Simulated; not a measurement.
# MgF2 (P4_2/mnm):Sr_Mg, thermodynamic levels from a 72-atom cell

Charge states of Sr_Mg in MgF2 (P4_2/mnm), set against the band edges. Model: a cell of 72 host atoms with 1 Mg taken out and 1 Sr put in.

Calculated with an electronic-structure code; place-levels on PBEsol runs: charge-transition levels and formation energies with image-charge correction and potential alignment at the atomic sites; PAW set soft_1.

### 1. The starting structure

The cell holds 72 atoms: 23 Mg, 48 F and 1 Sr. Its edges and angles: a = 9.279 Å, b = 9.279 Å, c = 9.191 Å, α = 90.0°, β = 90.0°, γ = 90.0°. It derives from MgF2 (space group P4_2/mnm). Nearest the centre at fractional (0.500, 0.500, 0.667): Sr68 at 0.00 Å, F15 at 1.99 Å, F71 at 1.99 Å, F28 at 2.00 Å, F54 at 2.00 Å, F34 at 2.00 Å, F48 at 2.00 Å, Mg62 at 3.06 Å.

The host's dielectric constants go in as inputs: (2.03, 2.03, 2.06) for the electrons alone, (5.73, 5.73, 4.84) with the ions, from a response run on this crystal (DFPT, PBEsol) at that run's own cell.

The cell's shortest repeat is 9.2 Å.

### 2. Charge states

A transition level is the Fermi level at which two charge states cost the same, so each charge needs its own total energy, at its own relaxed structure.

Each atom starts 0.05 Å or so off its site in a random direction: a symmetric start keeps its symmetry, and would miss off-centre moves and Jahn–Teller distortions. Forces are taken at one point at (¼, ¼, ¼). The cell holds 1 electron more than the neutral one, with a uniform background that keeps it neutral on the whole. The electron count is odd, so at least one spin is unpaired; this run locks the moment at 1 μB.

The sampling was tested on the host first: at the k-points planned (1x1x1 shifted 0.25 0.25 0.25) its energy lies 0.000 eV an atom from the dense-mesh value, under the bound of 0.02 eV set for this test; that bounds the host's error, not the defect's.

One of the inputs; charge, spin and start change from state to state.

File qm1_M1.relax/input.yaml:

```yaml
crystal:
  lattice:
    - [9.27873723, 0.0, 0.0]
    - [0.0, 9.27873723, 0.0]
    - [0.0, 0.0, 9.19092355]
  atoms:
    - { symbol: Mg, position: [0.25, 0.25, 0.16666667] }
    - { symbol: Mg, position: [0.0, 0.0, 0.0] }
[... 4 atom lines left out ...]
    - { symbol: Mg, position: [0.25, 0.25, 0.5] }
[... 5 atom lines left out ...]
    - { symbol: Mg, position: [0.25, 0.25, 0.83333333] }
[... 1 atom line left out ...]
    - { symbol: F, position: [0.34826869, 0.34826869, 0.66666667] }
[... 9 atom lines left out ...]
    - { symbol: Mg, position: [0.25, 0.75, 0.5] }
[... 2 atom lines left out ...]
    - { symbol: F, position: [0.40173131, 0.59826869, 0.5] }
[... 4 atom lines left out ...]
    - { symbol: F, position: [0.34826869, 0.84826869, 0.66666667] }
    - { symbol: F, position: [0.40173131, 0.59826869, 0.83333333] }
    - { symbol: F, position: [0.15173131, 0.65173131, 0.66666667] }
[... 7 atom lines left out ...]
    - { symbol: Mg, position: [0.75, 0.25, 0.5] }
[... 4 atom lines left out ...]
    - { symbol: F, position: [0.59826869, 0.40173131, 0.5] }
    - { symbol: Mg, position: [0.75, 0.25, 0.83333333] }
[... 1 atom line left out ...]
    - { symbol: F, position: [0.84826869, 0.34826869, 0.66666667] }
[... 1 atom line left out ...]
    - { symbol: F, position: [0.65173131, 0.15173131, 0.66666667] }
    - { symbol: F, position: [0.59826869, 0.40173131, 0.83333333] }
[... 1 atom line left out ...]
    - { symbol: Mg, position: [0.5, 0.5, 0.0] }
[... 4 atom lines left out ...]
    - { symbol: Mg, position: [0.75, 0.75, 0.5] }
    - { symbol: Mg, position: [0.5, 0.5, 0.33333333] }
[... 4 atom lines left out ...]
    - { symbol: Mg, position: [0.75, 0.75, 0.83333333] }
    - { symbol: Sr, position: [0.5, 0.5, 0.66666667] }
[... 2 atom lines left out ...]
    - { symbol: F, position: [0.65173131, 0.65173131, 0.66666667] }
    - { symbol: F, position: [0.59826869, 0.90173131, 0.83333333] }
  host:
    repeats: [2, 2, 3]
    atoms:
      - { symbol: Mg, position: [0.5, 0.5, 0.5] }
      - { symbol: Mg, position: [0.0, 0.0, 0.0] }
      - { symbol: F, position: [0.69653738, 0.69653738, 0.0] }
      - { symbol: F, position: [0.80346262, 0.19653738, 0.5] }
      - { symbol: F, position: [0.30346262, 0.30346262, 0.0] }
      - { symbol: F, position: [0.19653738, 0.80346262, 0.5] }
total_charge: -1
basis:
  ecutwfc: 420
  xc_grid: 2
hamiltonian:
  xc: pbesol
  pseudopotentials: { kind: paw, paw: { folder: soft_1 }, xc_functional: pbe }
kpoints:
  mp_grid: { grid: [1, 1, 1], shift: [0.25, 0.25, 0.25] }
magnetization:
  spin_polarized: true
  initial_magnetization: 1
  spin_locking: { lock_magnetization: hard }
scf:
  occupations: { method: fixed }
  max_iter: 60
output:
  forces: true
  charged_corrections:
    epsilon: [2.03, 2.03, 2.06]
    static_epsilon: [5.73, 5.73, 4.84]
    defect_position: [0.5, 0.5, 0.666667]
relax:
  f_tol: 0.02
  max_steps: 80
  random_displacement: { amplitude: 0.05, seed: 2998 }
checkpoint:
  write: "../qm1_M1.relax.run"
  compress: false
  write_wavefunctions: true
  write_every: 100000
```

Started as:

```
> dft run input.yaml --threads 4 --pin off --max-ram 7536MiB --backend cpu --events-out ev --progress --plain --runs-dir out
```

The relaxed structure is kept and the sampling changed to a 2×2×2 shifted mesh.

The run of this state that the levels use, under PBEsol:

File qm1_M1.point/input.yaml:

```yaml
crystal:
  checkpoint: "../qm1_M1.relax.run"
  host: checkpoint
total_charge: -1
basis:
  ecutwfc: 420
  xc_grid: 2
hamiltonian:
  xc: pbesol
  pseudopotentials: { kind: paw, paw: { folder: soft_1 }, xc_functional: pbe }
kpoints:
  mp_grid: { grid: [2, 2, 2], shift: [0.5, 0.5, 0.5] }
magnetization:
  spin_polarized: true
  initial_magnetization: 1
  spin_locking: { lock_magnetization: hard }
scf:
  occupations: { method: fermi_dirac, width: 0.01 }
  max_iter: 60
output:
  forces: true
  eigenvalues: true
  charged_corrections:
    epsilon: [2.03, 2.03, 2.06]
    static_epsilon: [5.73, 5.73, 4.84]
    defect_position: [0.5, 0.5, 0.666667]
  eigenstates: { localisation: true }
  populations: true
  efg: {}
  band_densities: [{ bands: [v1, v1] }, { bands: [c1, c1] }]
  write_density: true
  write_potential: true
  volumetric_format: npy
checkpoint:
  read: "../qm1_M1.relax.run"
  write: "../qm1_M1.point.run"
  compress: false
  write_wavefunctions: false
  write_every: 100000
```

Relaxations under PBEsol at one point at (¼, ¼, ¼); times on 4 threads of Arm Neoverse V1, shared host:

```csv
charge,moment (μB),occupations,outcome,steps,largest displacement against the far atoms (Å),time
−1,1,fixed,converged,5,0.32,2.4 min
0,0,fixed,converged,6,0.31,89 s
+1,1,fixed,converged,5,0.32,3.6 min
```

Single points under PBEsol at a 2×2×2 shifted mesh; times on 4 threads of Arm Neoverse V1, shared host:

```csv
charge,moment (μB),occupations,outcome,time
−1,1,fermi-dirac,converged,3.3 min
0,0,fermi-dirac,converged,93 s
+1,1,fermi-dirac,converged,3.9 min
```

Distances (Å) from Sr68 to the nearest atoms after relaxation with PBEsol:

```csv
charge,moment (μB),1.,2.,3.,4.,5.,6.
−1,1,F 2.25,F 2.25,F 2.30,F 2.30,F 2.31,F 2.31
0,0,F 2.25,F 2.25,F 2.30,F 2.30,F 2.30,F 2.30
+1,1,F 2.25,F 2.25,F 2.31,F 2.31,F 2.31,F 2.31
```

### 3. place-levels, PBEsol

A charged cell interacts with its images and the background, and its potential has another zero than the host's. place-levels removes the first by a point-charge model, screened by the static dielectric constant since the ions have relaxed around the charge, and the second by comparing potentials at atoms far from the defect.

The host is a run of the defect-free crystal in the same cutoffs, grids and k-points, so that basis and sampling errors cancel in part in the differences. Its band edges come from a run of the primitive cell that searches the zone for them. The host is run in a cell of 18 atoms on a matching mesh. Chemical potentials are energies per atom of Mg (hcp) and Sr (fcc), run with the same functional and cutoff.

File levels.point.yaml:

```yaml
host:
  run: host.point.run
  levels_from: { run: edges.point.run }
states: [qm1_M1.point.run, q0.point.run, qp1_M1.point.run]
geometry_from:
  qm1_M1.point.run: qm1_M1.relax.run
  q0.point.run: q0.relax.run
  qp1_M1.point.run: qp1_M1.relax.run
  host.point.run: host.relax.run
chemical_potentials:
  Mg:
    energy: -1912.054729
    dataset: "<sha256 of the dataset>"
  Sr:
    energy: -3492.234176
    dataset: "<sha256 of the dataset>"
epsilon: [2.03, 2.03, 2.06]
static_epsilon: [5.73, 5.73, 4.84]
vertical:
  - { from: qm1_M1.point.run, to: qm1_M1.point_neutral.run }
  - { from: qp1_M1.point.run, to: qp1_M1.point_neutral.run }
```

Started as:

```
> dft place-levels levels.point.yaml -- --threads 4 --pin off --max-ram 7536MiB
```

Numbers of over 12 decimals in the logs are rounded to 6 here.

The program printed:

```text
[... repeated set-up lines and file paths are left out, and long positions are rounded to six places ...]
(+1/0) 0.000 eV above the valence edge (-0.286 eV without the band-filling correction), 6.887 eV under the conduction edge
(0/-1) 6.936 eV above the valence edge (+7.766 eV without the band-filling correction), in the conduction band
formation energy of charge +1: +0.228 eV with the Fermi level at the valence edge
formation energy of charge 0: +0.228 eV with the Fermi level at the valence edge
formation energy of charge -1: +7.164 eV with the Fermi level at the valence edge
vertical -1 to 0: no energy, since no alignment is typed
  the change from vertical[0].from (qm1_M1.point.run) to vertical[0].to (qm1_M1.point_neutral.run): by its potential at epsilon [2.03, 2.03, 2.06] it stands at 0.994 0.007 0.667, with an rms radius of about 6.5 Å (3.9 3.9 3.3 Å across the planes of the cell's [...]
vertical +1 to 0: no energy, since no alignment is typed
  the change from vertical[1].from (qp1_M1.point.run) to vertical[1].to (qp1_M1.point_neutral.run): by its potential at epsilon [2.03, 2.03, 2.06] it stands at 0.499 0.502 0.167, with an rms radius of about 5.8 Å (3.6 3.6 2.7 Å across the planes of the cell's [...]
  edges by pbesol of host.levels_from (edges.point.run), its mesh sampled to repeats of 27.57 Å (the valence edge +0.099 eV and the conduction edge -0.585 eV from those of the host's own run), gap 6.887 eV; the host is sampled to repeats of 26.12 Å
  the defect's cells are sampled to repeats of 26.12 Å, like sampling
  charge +1: -86012.6425 eV with its correction of +0.437 eV, at epsilon [5.73, 5.73, 4.84], aligned at sites: +0.0304 eV, mean over 37 atomic sites at or beyond 4.60 Å from the defect at [0.5000, 0.5000, 0.6667], with -0.015278 for the charge's moments and [...]
  charge 0: +0.000 eV for its dipole among its images, +0.000 omitted
  charge -1: -86000.7528 eV with its correction of +0.024 eV, at epsilon [5.73, 5.73, 4.84], aligned at sites: +0.3832 eV, mean over 37 atomic sites at or beyond 4.60 Å from the defect at [0.5000, 0.5000, 0.6667], with +0.000000 for the charge's moments and [...]
  of states[2] (qp1_M1.point.run): it parts from the run at its places by a charge that spreads by about 3.6 Å along one vector (1.6 Å or more is wide), by its potential at epsilon [2.03, 2.03, 2.06], taken for that of held ions (one typed too small widens [...]
  of states[1] (q0.point.run): its alignment with the host at atomic sites is doubtful: the mean over the far sites moves by +0.0603 eV from their farther parts to their nearer, more than 0.05 eV. [...]
  of states[0] (qm1_M1.point.run): it parts from the run at its places by a charge that spreads by about 3.9 Å along one vector (1.6 Å or more is wide), by its potential at epsilon [2.03, 2.03, 2.06], taken for that of held ions (one typed too small widens [...]
  of vertical[0].from (qm1_M1.point.run): its displacements don't fall off away from the defect: farther atoms stand 0.017 Å off the host's places. [...]
  of vertical[0].to (qm1_M1.point_neutral.run): its displacements don't fall off away from the defect: farther atoms stand 0.017 Å off the host's places. [...]
  of vertical[1].from (qp1_M1.point.run): its displacements don't fall off away from the defect: farther atoms stand 0.012 Å off the host's places. [...]
  of vertical[1].to (qp1_M1.point_neutral.run): its displacements don't fall off away from the defect: farther atoms stand 0.012 Å off the host's places. [...]
```

The job ended after 0.41 s (4 threads of Arm Neoverse V1, shared host).

Levels between the charges placed, in eV above the valence top:

```csv
,gap (eV),(+1/0),(0/−1)
PBEsol,6.89,0.00,6.94
```

Corrections by state:

```csv
charge,moment (μB),image terms and alignment (eV),band filling (eV),ε used,"over the lowest of its charge, as the program ranks them, band filling apart (eV)"
+1,1.0,0.437,-0.286,"principal values (4.84, 5.73, 5.73)",0.000
0,0.0,0.000,-,-,0.000
−1,1.0,0.024,-0.830,"principal values (4.84, 5.73, 5.73)",0.000
```

The charged structures listed were also run neutral, and place-levels reads from each pair, by the potential or the spins, how wide the charge is by which they differ; that can be the carrier of either run.

```csv
charge,rms radius (Å),spread where it is widest against the cell (Å),wide from (Å),reading
+1,5.8,3.61,1.61,wide
−1,6.5,3.93,1.61,wide
```

The neutral runs of these pairs need not share the spin of the lowest neutral state, and very wide values only mean spread over the cell.

From the program's caveats on the states, each cut to its opening words:

- charge +1 (1 μB): it parts from the run at its places by a charge that spreads by about 3.6 Å along one vector (1.6 Å or more is wide), by its potential at epsilon [2.03, 2.03, [...]
- charge +1 (1 μB): a band-filling correction moves a carrier to the host's band edge, which changes its energy by -0.286 eV
- charge +1 (1 μB): its alignment with the host at atomic sites is doubtful: the mean over the far sites moves by +0.0838 eV from their farther parts to their nearer, more than [...]
- charge +1 (1 μB): its displacements don't fall off away from the defect: farther atoms stand 0.012 Å off the host's places
- charge 0: its alignment with the host at atomic sites is doubtful: the mean over the far sites moves by +0.0603 eV from their farther parts to their nearer, more than [...]
- charge 0: its displacements don't fall off away from the defect: farther atoms stand 0.016 Å off the host's places
- charge −1 (1 μB): it parts from the run at its places by a charge that spreads by about 3.9 Å along one vector (1.6 Å or more is wide), by its potential at epsilon [2.03, 2.03, [...]
- charge −1 (1 μB): a band-filling correction moves a carrier to the host's band edge, which changes its energy by -0.830 eV
- charge −1 (1 μB): its displacements don't fall off away from the defect: farther atoms stand 0.017 Å off the host's places
- charge −1 (1 μB): flagged: stability check not made

The host's formation energy from the elements is -3.531 eV per atom; it sets how far the chemical potentials can move.

Formation energies (eV), F-rich (Δμ(F) = 0.00 eV, Δμ(Mg) = -10.59 eV, Δμ(Sr) = 0.00 eV):

```csv
charge,Fermi level at the valence top,at the conduction bottom
+1,-10.37,-3.48
0,-10.37,-10.37
−1,-3.43,-10.32
```

Formation energies (eV), Mg-rich (Δμ(Mg) = 0.00 eV, Δμ(F) = -5.30 eV, Δμ(Sr) = 0.00 eV):

```csv
charge,Fermi level at the valence top,at the conduction bottom
+1,0.23,7.12
0,0.23,0.23
−1,7.16,0.28
```

### 4. The same at the relaxations' own k-points

The relaxations' own energies give the levels at their sampling, for comparison.

File levels.relax_mesh.yaml:

```yaml
host:
  run: host.relax.run
  levels_from: { run: edges.relax.run }
states: [qm1_M1.relax.run, q0.relax.run, qp1_M1.relax.run]
chemical_potentials:
  Mg:
    energy: -1912.054729
    dataset: "<sha256 of the dataset>"
  Sr:
    energy: -3492.234176
    dataset: "<sha256 of the dataset>"
```

Started as:

```
> dft place-levels levels.relax_mesh.yaml -- --threads 4 --pin off --max-ram 7536MiB
```

The program printed:

```text
[...]
formation energy of charge +1: +0.227 eV with the Fermi level at the valence edge
formation energy of charge 0: +0.227 eV with the Fermi level at the valence edge
formation energy of charge -1: +7.163 eV with the Fermi level at the valence edge
  edges by pbesol of host.levels_from (edges.relax.run), its mesh sampled to repeats of 27.57 Å (the valence edge +0.099 eV and the conduction edge -0.585 eV from those of the host's own run), gap 6.887 eV; the host is sampled to repeats of 13.06 Å
[... the lines on each state left out ...]
```

Run time: 0.15 s. Hardware: 4 threads.

Levels between neighbouring charges, in eV above the valence top:

```csv
,gap (eV),(+1/0),(0/−1)
"one point at (¼, ¼, ¼)",6.89,0.00,6.94
a 2×2×2 shifted mesh,6.89,0.00,6.94
```

Going from one point at (¼, ¼, ¼) to a 2×2×2 shifted mesh moves formation energies against the elements by up to 0.00 eV; band-filling terms, which differ between samplings, are in these energies.

### 5. What came out

| Property | Result |
| --- | --- |
| gap of the host | 6.89 eV (PBEsol) |
| level (plus 1/0) | 0.00 eV above the valence top (-0.29 eV above the valence top without the band-filling term) |
| level (0/minus 1) | 6.94 eV above the valence top, past the conduction bottom (7.77 eV above the valence top without the band-filling term) |
| lowest of the charges placed, just above the valence top (0.02 eV) | 0 |
| lowest of the charges placed, just below the conduction bottom (0.02 eV) | 0 |
| lowest formation energy at mid-gap of the charges run, F-rich | -10.37 eV |
| lowest formation energy at mid-gap of the charges run, Mg-rich | 0.23 eV |

What this shows: Of the charges placed (−1, 0 and +1), 0 is the lowest from 0.02 eV above the valence top to 0.02 eV below the conduction bottom, a gap of 6.89 eV. States placed: +1 at 1 μB; 0 at 0 μB; −1 at 1 μB. Other spin states or structures, where not listed, weren't placed. The program finds carriers beyond a band edge of the host and adds a band-filling term at charge −1 (-0.83 eV) and +1 (-0.29 eV); steps to such a charge show no bound level, and a defect level inside a band would be read the same way. Sr is taken at its element; compounds, which aren't counted here, bound the chemical potentials and would shift these formation energies. The lowest formation energy (F-rich) is negative across the gap, so the defect would form by itself: these chemical potentials lie beyond what competing compounds allow, or the host is unstable against it. Going from one point at (¼, ¼, ¼) to a 2×2×2 shifted mesh moves formation energies against the elements by up to 0.00 eV; band-filling terms, which differ between samplings, are in these energies. The program doubts the alignment of potentials for at least one state, a sign that the cell is small. What this leaves open: PBEsol makes the gap too small and tends to spread out bound carriers; where a gas molecule sets a chemical potential or the host's formation energy, its binding is uncorrected.

[Logs are printed without paths, hosts, clocks, repeated set-up lines and the standing remarks that a program may print on its own settings, such as how far it seeks lower states.]

[Hosts, paths, dates, database ids (printed as entryN), source tags and the programs' standing remarks are cut or masked in the printed files.]

[Where a table of states has a column of steps, it counts the stored structures, which are thinned; the runs took as many ionic steps or more.]

[A defect's name tells the site on which it was built; relaxed atoms can leave that site.]

[For some hosts the program warned that the k-mesh of the response run may be too coarse for force constants and the static dielectric constant; such warnings are not shown here.]
